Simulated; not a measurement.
# GaAs (F-43m): the host for defect calculations, part 2 of 2

Aim: the runs on the perfect crystal GaAs (F-43m) that a defect calculation needs first.

Plane-wave PAW DFT, PBEsol; relaxation of the host's cell and atoms; PAW set soft_1 (the session's first sound run).

So far. Step 3 (Dielectric tensors of the host): The electronic dielectric tensor is isotropic, 14.26. The static dielectric tensor is isotropic, 16.21.

### 5. Defect free supercell at the zone centre

Level of this step: plane-wave PAW DFT, PBEsol; single point of the defect-free host, a test of the k-point sampling; PAW set soft_1.

The supercell is run at the zone centre, to see how far that sampling misses the dense mesh.

System of this step: GaAs (F-43m). The cell holds 64 atoms: 32 Ga and 32 As. Cell: a = 11.320 Å, b = 11.320 Å, c = 11.320 Å, α = 90.0°, β = 90.0°, γ = 90.0°.

Contents of pristine.sampling_gamma/input.yaml:

```yaml
crystal:
  lattice:
    - [11.32, 0.0, 0.0]
    - [0.0, 0.0, -11.32]
    - [0.0, 11.32, 0.0]
  atoms:
    - { symbol: Ga, position: [0.0, 0.0, 0.0] }
    - { symbol: Ga, position: [0.0, 0.25, 0.25] }
    - { symbol: Ga, position: [0.25, 0.0, 0.25] }
    - { symbol: Ga, position: [0.25, 0.25, 0.0] }
    - { symbol: As, position: [0.125, 0.125, 0.375] }
    - { symbol: As, position: [0.125, 0.375, 0.125] }
    - { symbol: As, position: [0.375, 0.125, 0.125] }
    - { symbol: As, position: [0.375, 0.375, 0.375] }
    - { symbol: Ga, position: [0.0, 0.0, 0.5] }
    - { symbol: Ga, position: [0.0, 0.25, 0.75] }
    - { symbol: Ga, position: [0.25, 0.0, 0.75] }
    - { symbol: Ga, position: [0.25, 0.25, 0.5] }
    - { symbol: As, position: [0.125, 0.125, 0.875] }
    - { symbol: As, position: [0.125, 0.375, 0.625] }
    - { symbol: As, position: [0.375, 0.125, 0.625] }
    - { symbol: As, position: [0.375, 0.375, 0.875] }
    - { symbol: Ga, position: [0.0, 0.5, 0.0] }
    - { symbol: Ga, position: [0.0, 0.75, 0.25] }
    - { symbol: Ga, position: [0.25, 0.5, 0.25] }
    - { symbol: Ga, position: [0.25, 0.75, 0.0] }
    - { symbol: As, position: [0.125, 0.625, 0.375] }
    - { symbol: As, position: [0.125, 0.875, 0.125] }
    - { symbol: As, position: [0.375, 0.625, 0.125] }
    - { symbol: As, position: [0.375, 0.875, 0.375] }
    - { symbol: Ga, position: [0.0, 0.5, 0.5] }
    - { symbol: Ga, position: [0.0, 0.75, 0.75] }
    - { symbol: Ga, position: [0.25, 0.5, 0.75] }
    - { symbol: Ga, position: [0.25, 0.75, 0.5] }
    - { symbol: As, position: [0.125, 0.625, 0.875] }
    - { symbol: As, position: [0.125, 0.875, 0.625] }
    - { symbol: As, position: [0.375, 0.625, 0.625] }
    - { symbol: As, position: [0.375, 0.875, 0.875] }
    - { symbol: Ga, position: [0.5, 0.0, 0.0] }
    - { symbol: Ga, position: [0.5, 0.25, 0.25] }
    - { symbol: Ga, position: [0.75, 0.0, 0.25] }
    - { symbol: Ga, position: [0.75, 0.25, 0.0] }
    - { symbol: As, position: [0.625, 0.125, 0.375] }
    - { symbol: As, position: [0.625, 0.375, 0.125] }
    - { symbol: As, position: [0.875, 0.125, 0.125] }
    - { symbol: As, position: [0.875, 0.375, 0.375] }
    - { symbol: Ga, position: [0.5, 0.0, 0.5] }
    - { symbol: Ga, position: [0.5, 0.25, 0.75] }
    - { symbol: Ga, position: [0.75, 0.0, 0.75] }
    - { symbol: Ga, position: [0.75, 0.25, 0.5] }
    - { symbol: As, position: [0.625, 0.125, 0.875] }
    - { symbol: As, position: [0.625, 0.375, 0.625] }
    - { symbol: As, position: [0.875, 0.125, 0.625] }
    - { symbol: As, position: [0.875, 0.375, 0.875] }
    - { symbol: Ga, position: [0.5, 0.5, 0.0] }
    - { symbol: Ga, position: [0.5, 0.75, 0.25] }
    - { symbol: Ga, position: [0.75, 0.5, 0.25] }
    - { symbol: Ga, position: [0.75, 0.75, 0.0] }
    - { symbol: As, position: [0.625, 0.625, 0.375] }
    - { symbol: As, position: [0.625, 0.875, 0.125] }
    - { symbol: As, position: [0.875, 0.625, 0.125] }
    - { symbol: As, position: [0.875, 0.875, 0.375] }
    - { symbol: Ga, position: [0.5, 0.5, 0.5] }
    - { symbol: Ga, position: [0.5, 0.75, 0.75] }
    - { symbol: Ga, position: [0.75, 0.5, 0.75] }
    - { symbol: Ga, position: [0.75, 0.75, 0.5] }
    - { symbol: As, position: [0.625, 0.625, 0.875] }
    - { symbol: As, position: [0.625, 0.875, 0.625] }
    - { symbol: As, position: [0.875, 0.625, 0.625] }
    - { symbol: As, position: [0.875, 0.875, 0.875] }
basis:
  ecutwfc: 420
  xc_grid: 2
hamiltonian:
  xc: pbesol
  pseudopotentials: { kind: paw, paw: { folder: soft_1 }, xc_functional: pbe }
kpoints:
  mp_grid: { grid: [1, 1, 1] }
scf:
  occupations: { method: fermi_dirac, width: 0.01 }
  max_iter: 100
  lower_state_search: "off"
checkpoint:
  write: "../pristine.sampling_gamma.run"
  compress: false
  write_wavefunctions: false
  write_every: 100000
```

Launch:

```bash
$ dft run input.yaml --threads 32 --pin off --max-ram 84787MiB --backend cuda --events-out ev --progress --plain --runs-dir out --max-vram 78GiB
```

Numbers of over 12 decimals in the logs are rounded to 6 here.

Output:

```text
[...]
device memory: the entry about to start is reckoned to put 4.8 GiB on a device that reports 173.2 GiB free (of which the cap on the GPU budget leaves the run 78.0 GiB)
GPU FFT provider: cuFFT
GPU libraries: cuBLAS 13.8.1, cuFFT 12.4.0, cuSOLVER 12.3.2
GPU matrix products: emulated (plane waves: as basis.precision tells), large ones in fixed point in workspaces of 1.00 GiB
Crystal: 64 atoms, lattice volume = 1450.572 Å³
Basis set: ecut = 420 eV, 28353 PW (Γ), exchange–correlation on 160×160×160 points (8 copies of the dense FFT grid, shifted against one another)
Bands: 512, of which v1, the nominal top of the filled ones, is band 448 counted from 1 (447 counted from 0)
Symmetry: 768 space group operations
[...]
k-points: 1
[...]
GPU buffer pool allocated for 512000 grid points (all kernels)
GPU transforms: local potential and band sums: pruned to the plane-wave sphere, on 75×75×75
[...]
SCF iter   1: F=—  HF=-273817.276348 eV  |Δ(HF+E_count)|=         —  Δρ=4.50e-2  dr2=1.67e1  Hψ=1614
[...]
SCF iter  10: F=-273813.273010 eV  HF=-273813.273010 eV  |Δ(HF+E_count)|=   3.16e-7  Δρ=5.89e-7  dr2=6.97e-9  Hψ=1337
SCF 1 converged in 10 iterations: F = -273813.273010 eV  dr2 = 6.97e-9
[...]
SCF converged after 10 iterations
Free energy (F): -273813.273010 eV
[...]
Internal energy: -273813.273010 eV  (E = F + TS)
E sigma→0 (E₀):  -273813.273010 eV
Fermi energy:    8.007847 eV
[...]
```

It took 1.4 s on 1 × NVIDIA GB200 with 32 threads of Arm Neoverse V2, shared host; peak memory 1.1 GiB.

### 6. Defect free supercell at the quarter point

The supercell is run at one point off the zone centre, to see how far that sampling misses the dense mesh.

pristine.sampling_quarter/input.yaml, as its differences from pristine.sampling_gamma/input.yaml of step 5:

```diff
@@ -77,3 +77,3 @@
 kpoints:
-  mp_grid: { grid: [1, 1, 1] }
+  mp_grid: { grid: [1, 1, 1], shift: [0.25, 0.25, 0.25] }
 scf:
@@ -83,3 +83,3 @@
 checkpoint:
-  write: "../pristine.sampling_gamma.run"
+  write: "../pristine.sampling_quarter.run"
   compress: false
```

Output:

```text
[...]
GPU FFT provider: cuFFT
GPU libraries: cuBLAS 13.8.1, cuFFT 12.4.0, cuSOLVER 12.3.2
[...]
Crystal: 64 atoms, lattice volume = 1450.572 Å³
Basis set: ecut = 420 eV, 28353 PW (Γ), exchange–correlation on 160×160×160 points (8 copies of the dense FFT grid, shifted against one another)
Bands: 512, of which v1, the nominal top of the filled ones, is band 448 counted from 1 (447 counted from 0)
Symmetry: 192 space group operations
k-points: 1
[...]
GPU buffer pool allocated for 512000 grid points (all kernels)
[...]
SCF iter   1: F=—  HF=-273823.375423 eV  |Δ(HF+E_count)|=         —  Δρ=4.28e-2  dr2=1.49e1  Hψ=1716
[...]
SCF iter   9: F=-273819.729911 eV  HF=-273819.729911 eV  |Δ(HF+E_count)|=   2.43e-6  Δρ=1.50e-6  dr2=3.51e-8  Hψ=1700
SCF 1 converged in 9 iterations: F = -273819.729911 eV  dr2 = 3.51e-8
[...]
SCF converged after 9 iterations
Free energy (F): -273819.729911 eV
[...]
Internal energy: -273819.729911 eV  (E = F + TS)
E sigma→0 (E₀):  -273819.729911 eV
Fermi energy:    8.151486 eV
[...]
```

Wall time 1.4 s (1 × NVIDIA GB200 with 32 threads); peak memory 1.2 GiB.

### 7. Outcome

| Property | Result |
| --- | --- |
| primitive cell vectors, lengths | 4.002, 4.002, 4.002 Å |
| electronic dielectric constant | 14.26 |
| static dielectric constant | 16.21 |
| gap on the k-mesh of the response run (PBEsol) | 0.42 eV |
| energy an atom at the zone centre alone less that on the dense mesh | 0.102 eV |
| energy an atom at one point at (¼, ¼, ¼) less that on the dense mesh | 0.001 eV |

**Reading.** The k-mesh can miss the band edges, so this gap is an upper bound at this level. All at zero temperature.

[Logs are printed without paths, hosts, clocks, repeated set-up lines and the standing remarks that a program may print on its own settings, such as how far it seeks lower states.]

[Hosts, paths, dates, database ids (printed as entryN), source tags and the programs' standing remarks are cut or masked in the printed files.]

[Runs of the host that timed out are not shown.]

[For some hosts the program warned that the k-mesh of the response run may be too coarse for force constants and the static dielectric constant; such warnings are not always shown.]

[The program warned that the k-mesh of a response run behind this text may be too coarse: force constants, and the static dielectric constant and all else formed from them, are not shown converged.]
